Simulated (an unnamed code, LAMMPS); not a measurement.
**Na+ FSI- in dimethoxyethane and ethylene carbonate and a fluorinated ether (TTE) at 490 K (144 atoms): a short ab initio trajectory**

Wanted: a short trajectory of Na+ FSI- in dimethoxyethane and ethylene carbonate and a fluorinated ether (TTE) at 490 K (144 atoms) with its pair distributions.

Program: the unnamed code. Level of theory: Kohn-Sham DFT, PBE+D3(BJ), PAW (set soft_2), plane waves. Results are calculated unless marked as measured.

Most raw output is cut from this account.

**1. Starting point**

The cell holds 144 atoms: 36 F, 34 C, 22 O, 44 H, 2 N, 4 S and 2 Na. Its edges and angles: a = 12.906 Å, b = 12.906 Å, c = 12.906 Å, α = 90.0°, β = 90.0°, γ = 90.0°. 2 dimethoxyethane, 2 ethylene carbonate, 4 a fluorinated ether (TTE), 2 Na+, 2 FSI- placed at random, at 1.31 g/cm³; overlaps pushed apart, then 10 ps at 550 K with Joung-Cheatham ions (J. Phys. Chem. B 112, 9020 (2008)); MMFF94 bonds, angles, torsions, charges and radii (Halgren, J. Comput. Chem. 17, 490 (1996)) in harmonic and 12-6 forms; charges of ions scaled by 0.8. Snapshot after 30 ps at 490 K and fixed volume.

Limits known from the start: The network of contacts between molecules at the start is that of the classical potential that made the cell. The density was typed from a rule of thumb and may lie off the real one at this temperature. Only the Γ point is sampled, in a cell whose shortest periodic width is 13 Å.

**2. The classical run that made the cell**

A classical potential makes the cell.

This step: classical MD, Joung-Cheatham ions (J. Phys. Chem. B 112, 9020 (2008)); MMFF94 bonds, angles, torsions, charges and radii (Halgren, J. Comput. Chem. 17, 490 (1996)) in harmonic and 12-6 forms; charges of ions scaled by 0.8 (LAMMPS 22 Jul 2025 - Update 4).

Contents of in.lmp:

```
# Na+ FSI- in dimethoxyethane and ethylene carbonate and a fluorinated ether (TTE)
units real
atom_style full
boundary p p p
bond_style harmonic
angle_style harmonic
dihedral_style opls
improper_style harmonic
special_bonds lj 0 0 0.5 coul 0 0 0.75
read_data data.lmp
neigh_modify delay 0 every 1 check yes one 4000
comm_modify cutoff 12.0
timestep 0.5
thermo_style custom step time temp pe press density
thermo_modify norm yes
# push overlapping molecules apart
pair_style soft 2.6
pair_coeff * * 0.0
variable a equal ramp(1,60)
fix ad all adapt 1 pair soft a * * v_a
velocity all create 550 650780 mom yes dist gaussian
fix lim all nve/limit 0.03
fix lan all langevin 550 550 50 650781 zero yes
thermo 1000
run 3000 post no
unfix ad
pair_style lj/cut/coul/long 9.0
pair_modify mix arithmetic tail yes
pair_coeff 1 1 0.0801 2.5590   # F
pair_coeff 2 2 0.0678 3.3680   # C
pair_coeff 3 3 0.0763 3.0430   # O
pair_coeff 4 4 0.0216 2.5400   # H
pair_coeff 5 5 0.0763 2.9870   # O
pair_coeff 6 6 0.0678 3.4070   # C
# [... 22 lines left out ...]
compute msd all msd com yes
thermo 7500
fix md all nvt temp 490 490 100
run 30000 post no
print "== T490: mean square displacement over the hold $(c_msd[4]:%.2f) A^2"
unfix md
uncompute msd
write_dump all custom T490.dump id type xs ys zs modify sort id
```

Launch:

```bash
lmp -in in.lmp -log none -nocite
```

The input also reads data.lmp (atoms, bonds and types; not printed here).

**3. Single point at the start**

A single point comes first, to see the forces before anything moves.

Contents of input.yaml:

```yaml
crystal:
  lattice:
    - [12.90643, 0.0, 0.0]
    - [0.0, 12.90643, 0.0]
    - [0.0, 0.0, 12.90643]
  atoms:
    - { symbol: F, position: [0.95103, 0.47468, 0.49435] }
    - { symbol: C, position: [0.00392, 0.39154, 0.50533] }
    - { symbol: F, position: [0.99395, 0.34145, 0.41453] }
    - { symbol: C, position: [0.95801, 0.32238, 0.5833] }
    - { symbol: F, position: [0.85331, 0.30488, 0.5489] }
    - { symbol: F, position: [0.95369, 0.35803, 0.68318] }
    - { symbol: O, position: [0.00876, 0.22255, 0.5893] }
    - { symbol: C, position: [0.99393, 0.15933, 0.6843] }
    - { symbol: C, position: [0.88513, 0.11993, 0.70628] }
    - { symbol: F, position: [0.8463, 0.0785, 0.61155] }
    - { symbol: F, position: [0.82801, 0.19741, 0.73474] }
    - { symbol: C, position: [0.87417, 0.03727, 0.78809] }
    - { symbol: F, position: [0.77308, 0.02006, 0.80844] }
    - { symbol: F, position: [0.90761, 0.94406, 0.76077] }
    - { symbol: H, position: [0.08862, 0.40145, 0.51902] }
    - { symbol: H, position: [0.04123, 0.09385, 0.6715] }
    - { symbol: H, position: [0.01453, 0.19729, 0.75175] }
    - { symbol: H, position: [0.909, 0.05969, 0.85788] }
    - { symbol: F, position: [0.68875, 0.06822, 0.31504] }
    - { symbol: C, position: [0.67597, 0.12507, 0.40325] }
    - { symbol: F, position: [0.58838, 0.08552, 0.45339] }
    - { symbol: C, position: [0.65377, 0.2331, 0.36832] }
    - { symbol: F, position: [0.73628, 0.26807, 0.31317] }
    - { symbol: F, position: [0.6473, 0.29264, 0.45699] }
    - { symbol: O, position: [0.56368, 0.25532, 0.30959] }
    - { symbol: C, position: [0.57239, 0.33678, 0.23432] }
    - { symbol: C, position: [0.57918, 0.44526, 0.28333] }
    - { symbol: F, position: [0.66978, 0.44851, 0.34013] }
    - { symbol: F, position: [0.49801, 0.44899, 0.35672] }
    - { symbol: C, position: [0.57063, 0.52568, 0.20192] }
    - { symbol: F, position: [0.56023, 0.6205, 0.23754] }
    - { symbol: F, position: [0.66282, 0.5314, 0.14872] }
    [... 106 atom lines left out ...]
    - { symbol: S, position: [0.10221, 0.09381, 0.15862] }
    - { symbol: O, position: [0.07638, 0.03839, 0.25405] }
    - { symbol: O, position: [0.11543, 0.2087, 0.15819] }
    - { symbol: F, position: [0.99055, 0.09324, 0.10671] }
    - { symbol: Na, position: [0.53918, 0.35065, 0.85508] }
    - { symbol: Na, position: [0.22383, 0.06387, 0.38661] }
kpoints:
  mp_grid: { grid: [1, 1, 1] }
hamiltonian:
  xc: pbe
  dispersion: d3bj
scf:
  occupations: { method: gaussian, width: 0.025 }
output:
  forces: true
```

Launch:

```bash
dft run input.yaml --threads 4 --pin off --max-ram 8192MiB --backend cpu --events-out ev --progress --plain --runs-dir out
```

Elapsed: 20 s, on 4 threads of Arm Neoverse V2, shared host; peak memory 2.9 GiB; 76 s of CPU time.

Read from the output:

```
free energy            : -58133.0798 eV
free energy per atom   : -403.7019 eV/atom
SCF cycles             : 10
r.m.s. force component : 1.231 eV/Å
longest force          : 5.572 eV/Å
Fermi energy           : 1.001 eV
```

The r.m.s. force component of 1.2 eV/Å sets the starting point.

Length of the force by element:

```
element  coordination  atoms  mean length of the force (eV/Å)  spread  least  most
      C           all     34                             2.55    1.25  0.492  5.57
      F           all     36                             1.60    1.03   0.22  5.22
      H           all     44                             1.30   0.651  0.155  2.75
      N           all      2                            0.966   0.194  0.772  1.16
     Na           all      2                            0.722   0.329  0.393  1.05
      O           all     22                             1.94   0.595  0.789  2.91
      S           all      4                             3.68    1.45   1.24  4.97
```

**4. Dynamics at 490 K**

A Nosé–Hoover thermostat steers the temperature while disturbing the dynamics little. The time step is 0.5 fs, short enough for the stretching of bonds to hydrogen.

Changes to input.yaml since step 3:

```diff
@@ -16 +16,8 @@
   forces: true
+md:
+  timestep: 0.5
+  n_steps: 160
+  ensemble: nvt_nose_hoover
+  temperature: 490
+  initial_velocities: maxwell_boltzmann
+  seed: 2984
```

The job ended after 32 min (4 threads; peak memory 3.2 GiB).

The program notes that it switched symmetry off.

The trajectory, sampled:

```
time (fs)  T (K)  potential (meV/atom)  conserved (meV/atom)
      0.0    490                   0.0                  0.00
      5.5    560                  -9.1                 -0.03
     10.5    535                  -5.9                 -0.01
     16.0    526                  -4.8                  0.00
     21.5    514                  -3.5                 -0.04
     26.5    477                   1.2                  0.02
     32.0    547                  -7.9                 -0.02
     37.5    556                  -9.4                  0.00
     42.5    545                  -8.2                  0.01
     48.0    568                 -11.5                 -0.01
     53.5    551                  -9.8                 -0.01
     58.5    527                  -7.2                  0.00
     64.0    571                 -13.5                 -0.03
     69.5    537                  -9.6                 -0.01
     74.5    561                 -13.4                 -0.03
     80.0    577                 -16.2                 -0.04
```

Mean square displacement from the first frame to the last: F 0.18 Å², C 0.13 Å², O 0.23 Å², H 0.34 Å², N 0.12 Å², S 0.028 Å², Na 0.23 Å².

Table of mean square displacement by time lag:

```
time lag (fs)   C (Å²)   F (Å²)   H (Å²)   N (Å²)  Na (Å²)   O (Å²)   S (Å²)
          0.5   3.0e-5   1.8e-5   3.1e-4   2.1e-5   1.4e-5   2.6e-5   1.0e-5
          2.0   4.7e-4   2.9e-4  0.00483   3.3e-4   2.3e-4   4.1e-4   1.6e-4
          3.5  0.00139   8.8e-4   0.0135   9.9e-4   7.0e-4  0.00124   4.7e-4
          5.0  0.00272  0.00177   0.0242  0.00198  0.00142  0.00248   9.3e-4
          7.0  0.00495  0.00340   0.0385  0.00374  0.00275  0.00470  0.00172
          8.5  0.00685  0.00492   0.0482  0.00533  0.00402  0.00673  0.00241
         10.0  0.00886  0.00668   0.0572  0.00712  0.00553  0.00902  0.00316
         12.0   0.0116  0.00934   0.0689  0.00973  0.00789   0.0124  0.00421
         13.5   0.0135   0.0115   0.0769   0.0118  0.00994   0.0151  0.00500
         15.0   0.0154   0.0139   0.0829   0.0140   0.0122   0.0179  0.00576
         16.5   0.0171   0.0164   0.0860   0.0162   0.0147   0.0209  0.00650
         18.5   0.0192   0.0198   0.0852   0.0191   0.0183   0.0248  0.00743
         20.0   0.0206   0.0225   0.0825   0.0213   0.0213   0.0279  0.00809
         21.5   0.0220   0.0253   0.0804   0.0235   0.0244   0.0310  0.00875
         23.5   0.0238   0.0291   0.0816   0.0264   0.0289   0.0353  0.00965
         25.0   0.0252   0.0321   0.0864   0.0286   0.0324   0.0387   0.0104
         26.5   0.0267   0.0352   0.0938   0.0308   0.0361   0.0422   0.0111
         28.0   0.0283   0.0384    0.103   0.0331   0.0399   0.0458   0.0120
         30.0   0.0307   0.0427    0.115   0.0362   0.0453   0.0508   0.0131
         31.5   0.0327   0.0460    0.126   0.0386   0.0494   0.0547   0.0141
         33.0   0.0349   0.0494    0.138   0.0411   0.0537   0.0587   0.0150
         35.0   0.0382   0.0541    0.156   0.0444   0.0595   0.0642   0.0164
         36.5   0.0408   0.0577    0.169   0.0468   0.0641   0.0685   0.0174
         38.0   0.0436   0.0613    0.181   0.0492   0.0687   0.0729   0.0184
         40.0   0.0474   0.0663    0.192   0.0523   0.0751   0.0787   0.0197
```

The drift taken off is the plain mean over atoms, not the centre of mass, so with hydrogen in the cell the heavy atoms' values at short lags are too large.

Over the second half of 80 fs the temperature averages 559 K with swings of 15 K r.m.s. The conserved energy stays within 0.086 meV/atom, peak to peak. From first frame to last H has the largest mean square displacement, 0.34 Å² at the end; the farthest move is 1.33 Å. The run spans 0.08 ps, too short for its means to be equilibrium values.

**5. Structure statistics late in the run**

The g(r) is a mean over the second half; what follows it is taken at the last frame.

Bonds before and after, by the cutoffs listed below:

```csv
pair,bonds before,bonds after,mean before (Å),mean after (Å),spread before (Å),spread after (Å)
H-C,44,44,1.091,1.100,0.041,0.036
F-C,32,32,1.368,1.385,0.043,0.040
F-S,4,4,1.604,1.655,0.044,0.042
F-Na,2,2,2.207,2.553,0.086,0.068
C-C,16,16,1.522,1.548,0.032,0.062
C-O,26,26,1.403,1.401,0.076,0.066
O-S,8,8,1.466,1.450,0.028,0.025
O-Na,10,10,2.472,2.448,0.226,0.147
S-N,4,4,1.575,1.592,0.024,0.023
```

Density 1.31 g/cm³, 14.93 Å³ an atom.

Mean of 15 frames. Pair distribution functions g(r), in bins of 0.2 Å:

```csv
r (Å),total,H-H,H-F,H-C,H-O,H-S,H-N
1.00,1.53,0.00,0.00,10.59,0.00,0.00,0.00
1.20,1.64,0.00,0.00,10.13,0.00,0.00,0.00
1.40,2.67,0.00,0.00,0.00,0.00,0.00,0.00
1.60,0.81,0.64,0.00,0.00,0.00,0.00,0.00
1.80,0.55,5.47,0.14,0.00,0.08,0.00,0.00
2.00,0.90,0.67,2.00,0.75,4.42,0.00,0.00
2.20,1.50,0.45,1.08,2.76,3.02,0.00,0.00
2.40,1.61,1.47,1.19,0.74,0.16,0.00,0.00
2.60,1.02,1.36,1.46,0.89,0.87,0.00,0.00
2.80,0.86,0.76,1.09,1.01,1.04,0.04,0.16
3.00,0.89,1.24,0.87,0.90,0.99,1.27,1.52
3.20,0.75,0.83,0.93,0.76,1.23,0.73,0.82
3.40,0.92,0.59,1.08,0.72,1.33,2.33,1.02
3.60,0.85,0.68,0.77,0.66,0.74,1.59,1.00
3.80,0.80,0.76,0.82,0.69,0.82,1.31,0.86
4.00,0.92,0.86,0.97,0.96,0.89,1.25,0.93
4.20,0.93,0.67,0.89,0.85,0.98,1.73,0.77
4.40,0.90,0.88,0.84,0.81,0.97,1.39,1.07
4.60,1.06,0.81,0.97,0.80,0.96,1.71,2.13
4.80,1.04,1.04,0.92,0.75,1.35,0.86,2.21
5.00,0.97,0.96,0.98,0.88,1.10,0.79,1.46
5.20,1.00,1.02,0.95,0.86,0.97,0.97,1.01
5.40,1.04,0.98,0.98,0.98,0.91,0.93,1.07
5.60,1.00,1.05,1.01,0.87,1.04,1.37,0.86
5.80,1.00,0.96,0.97,0.97,1.05,1.23,1.56
6.00,1.00,0.96,0.86,1.23,1.12,0.80,1.03
6.20,0.96,1.07,0.87,1.08,0.88,0.83,0.99
6.40,0.98,1.11,1.02,0.99,1.07,0.81,0.82
```

Bonds by pair of elements; cutoffs follow the first minimum of g(r), held within bounds set by covalent radii, and pairs that aren't listed don't count as bonded:

```csv
pair A-B,cutoff (Å),bonds,mean length (Å),spread (Å),shortest (Å),B about A,A about B
H-C,1.34,44,1.1,0.036,1.03,1,1.29
F-C,1.62,32,1.39,0.04,1.30,0.889,0.941
F-S,1.98,4,1.66,0.042,1.60,0.111,1
F-Na,2.77,2,2.55,0.068,2.48,0.056,1
C-C,1.85,16,1.55,0.062,1.46,0.941,0.941
C-O,1.73,26,1.40,0.066,1.24,0.765,1.18
O-S,1.93,8,1.45,0.025,1.41,0.364,2
O-Na,3.09,10,2.45,0.147,2.13,0.455,5
S-N,2.12,4,1.59,0.023,1.55,1,2
```

How many atoms have how many bonded neighbours:

```csv
element,mean,1,2,3,4,6
C,3.94,0,0,2,32,0
F,1.06,34,2,0,0,0
H,1,44,0,0,0,0
N,2,0,2,0,0,0
Na,6,0,0,0,0,2
O,2,4,14,4,0,0
S,4,0,0,0,4,0
```

Bond angles (no mean is given where the spread exceeds 20°):

| angle | count | mean (°) | spread (°) |
| --- | --- | --- | --- |
| C-C-F | 40 | 110 | 4.5 |
| H-C-O | 36 | 110 | 6 |
| C-C-H | 32 | 111 | 5.1 |
| H-C-H | 24 | 107 | 4.9 |
| O-Na-O | 21 | - | - |

Bond length by coordination (bonds to H left out):

```
element  coordination  atoms  mean bond length (Å)
      C             3      2                  1.31
      C             4     32                  1.46
      F             1     34                  1.42
      F             2      2                  1.97
      O             1      4                  1.44
      O             2     14                  1.62
      O             3      4                  1.77
```

Rings of the network by King's shortest-path rule, up to 12 atoms, one path for each pair of neighbours; H, halogens, alkali and alkaline-earth atoms are left out, and the last column divides by all other atoms, bonded or not:

```
ring size (atoms)  rings  per network atom
                5      2             0.032
```

By these cutoffs 94 % of C atoms have 4, 94 % of F atoms have 1, all H atoms have 1 and all N atoms have 2 bonded neighbours. The C-C-F angle averages 110° with a spread of 4°. All rings counted have 5 atoms.

(Continued in part 2 of 2.)

[Logs are printed without paths, hosts, clocks, repeated set-up lines and the standing remarks that a program may print on its own settings, such as how far it seeks lower states.]

[Hosts, paths, dates, database ids (printed as entryN), source tags and the programs' standing remarks are cut or masked in the printed files.]

[The MMFF94 radii named for the starting cell were scaled by 0.96; in molecules described by MMFF94, hydrogen bound to N, O or S took a small fixed 12-6 site in their place.]
